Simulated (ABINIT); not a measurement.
# How the form of the self-energy moves the gap of Ba2H3I (P-3m1), part 2 of 3

Wanted: the gap of Ba2H3I (P-3m1) under several approximations, with cost.

ABINIT 10.8.3.22 (patched build); LDA and many-body steps on it, plane waves. Known limits of the many-body steps: not at the basis limit; no spin-orbit coupling; coarse k mesh.

So far. Step 5 (G0W0, Hybertsen-Louie plasmon pole): Against G0W0 in ABINIT (3×3×1 mesh, 124 bands, screening to 122.5 eV, Godby-Needs plasmon pole), the gap moves by +0.103 eV. Step 6 (G0W0, von der Linden-Horsch plasmon pole): Against G0W0 in ABINIT (3×3×1 mesh, 124 bands, screening to 122.5 eV, Godby-Needs plasmon pole), the gap moves by +0.093 eV.

### 7. G0W0, Engel-Farid plasmon pole

Level of this step: G0W0 on LDA, plane waves, norm-conserving pseudopotentials (ABINIT).

run.abi reads:

```
acell 3*1.0 Angstrom
rprim 
  4.536403231722 0.000000000020 0.000000000000
  -2.268201615878 3.928640440471 0.000000000000
  0.000000000000 0.000000000000 8.119554120000
ntypat 3
znucl 56 1 53
natom 6
typat 1 1 2 2 2 3
xred 
  0.666666666667 0.333333333333 0.684719380000
  0.333333333333 0.666666666667 0.315280620000
  0.666666666667 0.333333333333 0.356100520000
  0.333333333333 0.666666666667 0.643899480000
  0.000000000000 0.000000000000 0.500000000000
  0.000000000000 0.000000000000 0.000000000000
pp_dirpath "pseudos"
pseudos "Ba.upf, H.upf, I.upf"
ecut 31
ngkpt 3 3 1
nshiftk 1
shiftk 0 0 0
kptopt 1
chksymbreak 0
istwfk *1
occopt 1
irdwfk 1
optdriver 4
nband 124
gwcalctyp 0
ecutsigx 31
symsigma 1
nkptgw 2
kptgw 
  0.0000000000 0.0000000000 0.0000000000
  0.3333333333 0.3333333333 0.0000000000
bdgw 
  14 18
  14 17
ecuteps 4.5
irdscr 1
ppmodel 4
indata_prefix "in"
outdata_prefix "out"
tmpdata_prefix "tmp"
```

Launch:

```sh
$ abinit run.abi > log
```

What it wrote:

```text
.Version 10.8.3.22 of ABINIT. v10.8.2 released Aug 2026.

 Symmetries : space group P-3 m 1 (#164); Bravais hP (primitive hexag.)
[... echo of the input left out ...]
== DATASET  1 ==================================================================
-   mpi_nproc: 1, omp_nthreads: -1 (-1 if OMP is not activated)

--- !DatasetInfo
iteration_state: {dtset: 1, }
dimensions: {natom: 6, nkpt: 3, mband: 124, nsppol: 1, nspinor: 1, nspden: 1, mpw: 8061, }
cutoff_energies: {ecut:  31.0, pawecutdg:  -1.0, }
[...]
Band     E0 <VxcDFT>   SigX SigC(E0)      Z dSigC/dE  Sig(E)    E-E0       E
[...]
16   6.195  -8.824  -4.202  -3.583   0.821  -0.218  -7.971   0.853   7.048
       17   6.195  -8.824  -4.202  -3.583   0.821  -0.218  -7.971   0.853   7.048

== END DATASET(S) ==============================================================
================================================================================

 -outvars: echo values of variables after computation  --------
           etotal      0.0000000000E+00
            nband         124
             nkpt           3
          spgroup         164
 [... the other variables as echoed above ...]

 Calculation completed.
```

The job ended after 13 s (1 MPI rank of Arm Neoverse V1, shared host; peak memory 0.34 GiB).

This step gave:

```yaml
g0w0_gap_on_the_points_computed: 3.917 eV
starting_gap_on_the_mesh: 2.309 eV
k_of_the_valence_top: 0, 0, 0
k_of_the_conduction_bottom: 0.3333, 0.3333, 0
least_direct_g0w0_gap_on_the_computed_points: 4.024 eV
```

Against G0W0 in ABINIT (3×3×1 mesh, 124 bands, screening to 122.5 eV, Godby-Needs plasmon pole), the gap moves by −0.004 eV.

### 8. One-shot SEX

This step: one-shot SEX on LDA, plane waves, norm-conserving pseudopotentials.

run.abi: that of step 7 with these lines changed.

```diff
@@ -29,3 +29,3 @@
 nband 124
-gwcalctyp 0
+gwcalctyp 6
 ecutsigx 31
@@ -41,3 +41,2 @@
 irdscr 1
-ppmodel 4
 indata_prefix "in"
```

Launch:

```sh
$ abinit run.abi > log
```

What it wrote:

```text
.Version 10.8.3.22 of ABINIT. v10.8.2 released Aug 2026.

 Symmetries : space group P-3 m 1 (#164); Bravais hP (primitive hexag.)
[... echo of the input left out ...]
== DATASET  1 ==================================================================
-   mpi_nproc: 1, omp_nthreads: -1 (-1 if OMP is not activated)

--- !DatasetInfo
iteration_state: {dtset: 1, }
dimensions: {natom: 6, nkpt: 3, mband: 124, nsppol: 1, nspinor: 1, nspden: 1, mpw: 8061, }
cutoff_energies: {ecut:  31.0, pawecutdg:  -1.0, }
[...]
Band     E0 <VxcDFT>   SigX SigC(E0)      Z dSigC/dE  Sig(E)    E-E0       E
[...]
16   6.195  -8.824  -4.202   1.977   1.000   0.000  -2.225   6.598  12.793
       17   6.195  -8.824  -4.202   1.977   1.000   0.000  -2.225   6.598  12.793

== END DATASET(S) ==============================================================
================================================================================

 -outvars: echo values of variables after computation  --------
           etotal      0.0000000000E+00
            nband         124
             nkpt           3
          spgroup         164
 [... the other variables as echoed above ...]

 Calculation completed.
```

Run time: 4.2 s. Hardware: 1 MPI rank; peak memory 0.27 GiB.

This step gave:

| Quantity | Value |
| --- | --- |
| quasiparticle gap on the points computed | 3.115 eV |
| starting gap on the mesh | 2.309 eV |
| k of the valence top | 0, 0, 0 |
| k of the conduction bottom | 0, 0, 0 |
| least direct quasiparticle gap on the computed points | 3.115 eV |

Against G0W0 in ABINIT (3×3×1 mesh, 124 bands, screening to 122.5 eV, Godby-Needs plasmon pole), the gap moves by −0.806 eV.

### 9. One-shot COHSEX

This step: one-shot COHSEX on LDA, plane waves, norm-conserving pseudopotentials.

run.abi: that of step 8 with these lines changed.

```diff
@@ -29,3 +29,3 @@
 nband 124
-gwcalctyp 6
+gwcalctyp 7
 ecutsigx 31
```

Launch:

```sh
$ abinit run.abi > log
```

What it wrote:

```text
.Version 10.8.3.22 of ABINIT. v10.8.2 released Aug 2026.

 Symmetries : space group P-3 m 1 (#164); Bravais hP (primitive hexag.)
[... echo of the input left out ...]
== DATASET  1 ==================================================================
-   mpi_nproc: 1, omp_nthreads: -1 (-1 if OMP is not activated)

--- !DatasetInfo
iteration_state: {dtset: 1, }
dimensions: {natom: 6, nkpt: 3, mband: 124, nsppol: 1, nspinor: 1, nspden: 1, mpw: 8061, }
cutoff_energies: {ecut:  31.0, pawecutdg:  -1.0, }
[...]
Band     E0 <VxcDFT>   SigX SigC(E0)      Z dSigC/dE  Sig(E)    E-E0       E
[...]
16   6.195  -8.824  -4.202  -4.878   1.000   0.000  -9.079  -0.256   5.939
       17   6.195  -8.824  -4.202  -4.878   1.000   0.000  -9.079  -0.256   5.939

== END DATASET(S) ==============================================================
================================================================================

 -outvars: echo values of variables after computation  --------
           etotal      0.0000000000E+00
            nband         124
             nkpt           3
          spgroup         164
 [... the other variables as echoed above ...]

 Calculation completed.
```

The job ended after 4.3 s (1 MPI rank; peak memory 0.27 GiB).

Numbers from this step:

| Quantity | Value |
| --- | --- |
| quasiparticle gap on the points computed | 4.748 eV |
| starting gap on the mesh | 2.309 eV |
| k of the valence top | 0, 0, 0 |
| k of the conduction bottom | 0.3333, 0.3333, 0 |
| least direct quasiparticle gap on the computed points | 4.929 eV |

Against G0W0 in ABINIT (3×3×1 mesh, 124 bands, screening to 122.5 eV, Godby-Needs plasmon pole), the gap moves by +0.827 eV.

### 10. One-shot Hartree-Fock

This step: one-shot Hartree-Fock on LDA, plane waves, norm-conserving pseudopotentials.

run.abi: that of step 9 with these lines changed.

```diff
@@ -28,4 +28,4 @@
 optdriver 4
-nband 124
-gwcalctyp 7
+nband 19
+gwcalctyp 5
 ecutsigx 31
@@ -39,4 +39,4 @@
   14 17
-ecuteps 4.5
-irdscr 1
+ixc_sigma 40
+fftgw 31
 indata_prefix "in"
```

Launch:

```sh
$ abinit run.abi > log
```

What it wrote:

```text
.Version 10.8.3.22 of ABINIT. v10.8.2 released Aug 2026.

 Symmetries : space group P-3 m 1 (#164); Bravais hP (primitive hexag.)
[... echo of the input left out ...]
== DATASET  1 ==================================================================
-   mpi_nproc: 1, omp_nthreads: -1 (-1 if OMP is not activated)

--- !DatasetInfo
iteration_state: {dtset: 1, }
dimensions: {natom: 6, nkpt: 3, mband: 19, nsppol: 1, nspinor: 1, nspden: 1, mpw: 8061, }
cutoff_energies: {ecut:  31.0, pawecutdg:  -1.0, }
[...]
Band     E0 <VxcDFT>   SigX SigC(E0)      Z dSigC/dE  Sig(E)    E-E0       E
[...]
16   6.195  -8.824  -4.202   0.000   1.000   0.000  -4.202   4.622  10.817
       17   6.195  -8.824  -4.202   0.000   1.000   0.000  -4.202   4.622  10.817

== END DATASET(S) ==============================================================
================================================================================

 -outvars: echo values of variables after computation  --------
           etotal      0.0000000000E+00
            nband          19
             nkpt           3
          spgroup         164
 [... the other variables as echoed above ...]

 Calculation completed.
```

It took 3.9 s on 1 MPI rank; peak memory 0.21 GiB.

This step gave:

```
quasiparticle gap on the points computed              : 9.526 eV
starting gap on the mesh                              : 2.309 eV
k of the valence top                                  : 0, 0, 0
k of the conduction bottom                            : 0.3333, 0.3333, 0
least direct quasiparticle gap on the computed points : 9.546 eV
```

Against G0W0 in ABINIT (3×3×1 mesh, 124 bands, screening to 122.5 eV, Godby-Needs plasmon pole), the gap moves by +5.605 eV.

### 11. Screening, 3×3×1 mesh, 124 bands, screening to 122.5 eV

This step: RPA screening on LDA, plane waves, norm-conserving pseudopotentials.

run.abi: that of step 10 with these lines changed.

```diff
@@ -27,16 +27,14 @@
 irdwfk 1
-optdriver 4
-nband 19
-gwcalctyp 5
-ecutsigx 31
-symsigma 1
-nkptgw 2
-kptgw 
-  0.0000000000 0.0000000000 0.0000000000
-  0.3333333333 0.3333333333 0.0000000000
-bdgw 
-  14 18
-  14 17
-ixc_sigma 40
-fftgw 31
+optdriver 3
+nband 124
+ecuteps 4.5
+inclvkb 2
+awtr 1
+symchi 1
+gwcalctyp 2
+nfreqre 16
+freqremax 40 eV
+nfreqim 8
+spmeth 1
+nomegasf 120
 indata_prefix "in"
```

Launch:

```sh
$ abinit run.abi > log
```

What it wrote:

```text
.Version 10.8.3.22 of ABINIT. v10.8.2 released Aug 2026.

 Symmetries : space group P-3 m 1 (#164); Bravais hP (primitive hexag.)
[... echo of the input left out ...]
== DATASET  1 ==================================================================
-   mpi_nproc: 1, omp_nthreads: -1 (-1 if OMP is not activated)

--- !DatasetInfo
iteration_state: {dtset: 1, }
dimensions: {natom: 6, nkpt: 3, mband: 124, nsppol: 1, nspinor: 1, nspden: 1, mpw: 8061, }
cutoff_energies: {ecut:  31.0, pawecutdg:  -1.0, }
electrons: {nelect:   3.00000000E+01, charge:   0.00000000E+00, occopt:   1.00000000E+00, tsmear:   1.00000000E-02, }

 SCREENING: Calculation of the susceptibility and dielectric matrices

 Based on a program developped by R.W. Godby, V. Olevano, G. Onida, and L. Reining.
 Incorporated in ABINIT by V. Olevano, G.-M. Rignanese, and M. Torrent.
.Using double precision arithmetic ; gwpc =  8

[... cell and pseudopotentials left out ...]
--------------------------------------------------------------------------------

 ==== K-mesh for the wavefunctions ====
 Number of points in the irreducible wedge :     3
[... list of points left out ...]
 Together with 12 symmetry operations and time-reversal symmetry
 yields     9 points in the full Brillouin Zone.

 ==== Q-mesh for the screening function ====
 Number of points in the irreducible wedge :     3
[... list of points left out ...]
 Together with 12 symmetry operations and time-reversal symmetry
 yields     9 points in the full Brillouin Zone.

 setmesh: FFT mesh size selected  =    25x   25x   54
          total number of points  =        33750

 vcoul_init : cutoff-mode = AUXILIARY_FUNCTION
 q-points for optical limit:   1
     1)      0.000010    0.000020    0.000030

- screening: taking advantage of time-reversal symmetry
- Maximum band index for partially occupied states nbvw = 15
- Remaining bands to be divided among processors   nbcw = 109
- Number of bands treated by each node ~109

 Number of electrons calculated from density =   30.0000; Expected =   30.0000
 average of density, n =  0.030721
 r_s =    1.9807
 omega_plasma =   16.9073 [eV]

 calculating chi0 at frequencies [eV] :
  1    0.000000E+00    0.000000E+00
  2    2.666667E+00    0.000000E+00
  3    5.333333E+00    0.000000E+00
[...]
23    0.000000E+00    4.306001E+01
 24    0.000000E+00    6.062896E+01

--------------------------------------------------------------------------------
  q-point number  1        q = ( 0.000000, 0.000000, 0.000000) [r.l.u.]
--------------------------------------------------------------------------------
[... chi0 elements left out ...]
  [... further frequencies ...]

 No. of calculated frequencies >  15, stop printing
 For q-point:  0.000010 0.000020 0.000030
  dielectric constant =   4.9767
  dielectric constant without local fields =   5.6911

  Average fulfillment of the sum rule on Im[epsilon] for q-point    1 :     86.83  [%]
[... wings left out ...]
  q-point number  2        q = ( 0.333333, 0.000000, 0.000000) [r.l.u.]
--------------------------------------------------------------------------------
[... chi0 elements left out ...]
  [... further frequencies ...]

 No. of calculated frequencies >  15, stop printing
  Average fulfillment of the sum rule on Im[epsilon] for q-point    2 :     91.09  [%]

 [... 1 further q-points ...]
```

Run time: 64 s. Hardware: 1 MPI rank; peak memory 0.75 GiB.

This step gave:

```
ε∞ with local fields, on this mesh, along the program's q direction : 4.977
the same without local fields                                       : 5.691
plasma frequency                                                    : 16.91 eV
plane waves in the screening matrix                                 : 429
```

### 12. G0W0, contour deformation

This step: G0W0 on LDA, plane waves, norm-conserving pseudopotentials.

run.abi: that of step 11 with these lines changed.

```diff
@@ -27,14 +27,16 @@
 irdwfk 1
-optdriver 3
+optdriver 4
 nband 124
+gwcalctyp 2
+ecutsigx 31
+symsigma 1
+nkptgw 2
+kptgw 
+  0.0000000000 0.0000000000 0.0000000000
+  0.3333333333 0.3333333333 0.0000000000
+bdgw 
+  14 18
+  14 17
 ecuteps 4.5
-inclvkb 2
-awtr 1
-symchi 1
-gwcalctyp 2
-nfreqre 16
-freqremax 40 eV
-nfreqim 8
-spmeth 1
-nomegasf 120
+irdscr 1
 indata_prefix "in"
```

Launch:

```sh
$ abinit run.abi > log
```

What it wrote:

```text
.Version 10.8.3.22 of ABINIT. v10.8.2 released Aug 2026.

 Symmetries : space group P-3 m 1 (#164); Bravais hP (primitive hexag.)
[... echo of the input left out ...]
== DATASET  1 ==================================================================
-   mpi_nproc: 1, omp_nthreads: -1 (-1 if OMP is not activated)

--- !DatasetInfo
iteration_state: {dtset: 1, }
dimensions: {natom: 6, nkpt: 3, mband: 124, nsppol: 1, nspinor: 1, nspden: 1, mpw: 8061, }
cutoff_energies: {ecut:  31.0, pawecutdg:  -1.0, }
[...]
Band     E0 <VxcDFT>   SigX SigC(E0)      Z dSigC/dE  Sig(E)    E-E0       E
[...]
17   6.195  -8.824  -4.202  -3.475   0.786  -0.273  -7.923   0.901   7.096
       17   0.000   0.000   0.000  -0.000   0.000   0.000  -0.000  -0.000  -0.000

== END DATASET(S) ==============================================================
================================================================================

 -outvars: echo values of variables after computation  --------
           etotal      0.0000000000E+00
            nband         124
             nkpt           3
          spgroup         164
 [... the other variables as echoed above ...]

 Calculation completed.
```

The job ended after 21 s (1 MPI rank; peak memory 0.57 GiB).

Numbers from this step:

| Property | Result |
| --- | --- |
| G0W0 gap on the points computed | 3.838 eV |
| starting gap on the mesh | 2.309 eV |
| k of the valence top | 0, 0, 0 |
| k of the conduction bottom | 0.3333, 0.3333, 0 |
| least direct G0W0 gap on the computed points | 3.939 eV |

Against G0W0 in ABINIT (3×3×1 mesh, 124 bands, screening to 122.5 eV, Godby-Needs plasmon pole), the gap moves by −0.083 eV.

(Part 2 of 3 ends here.)

[Paths, hosts, dates, memory and timing lines, banners, echoed tables and standing remarks are left out of the program output.]

[Logs are printed without paths, hosts, clocks, repeated set-up lines and the standing remarks that a program may print on its own settings, such as how far it seeks lower states.]

[Runs of the session that timed out or met a known fault of the program may be left out.]

[Hosts, paths, dates, database ids (printed as entryN), source tags and the programs' standing remarks are cut or masked in the printed files.]

[G0W0 gaps are taken among the corrected bands and points alone; a level outside them can change the order at an edge.]

[Where the unnamed code stands beside ABINIT at settings called matched, ABINIT's density can come from a denser mesh and the files from another edition; pairs whose starting gaps differed by over 0.03 eV were left out, so agreement reads better than it is.]
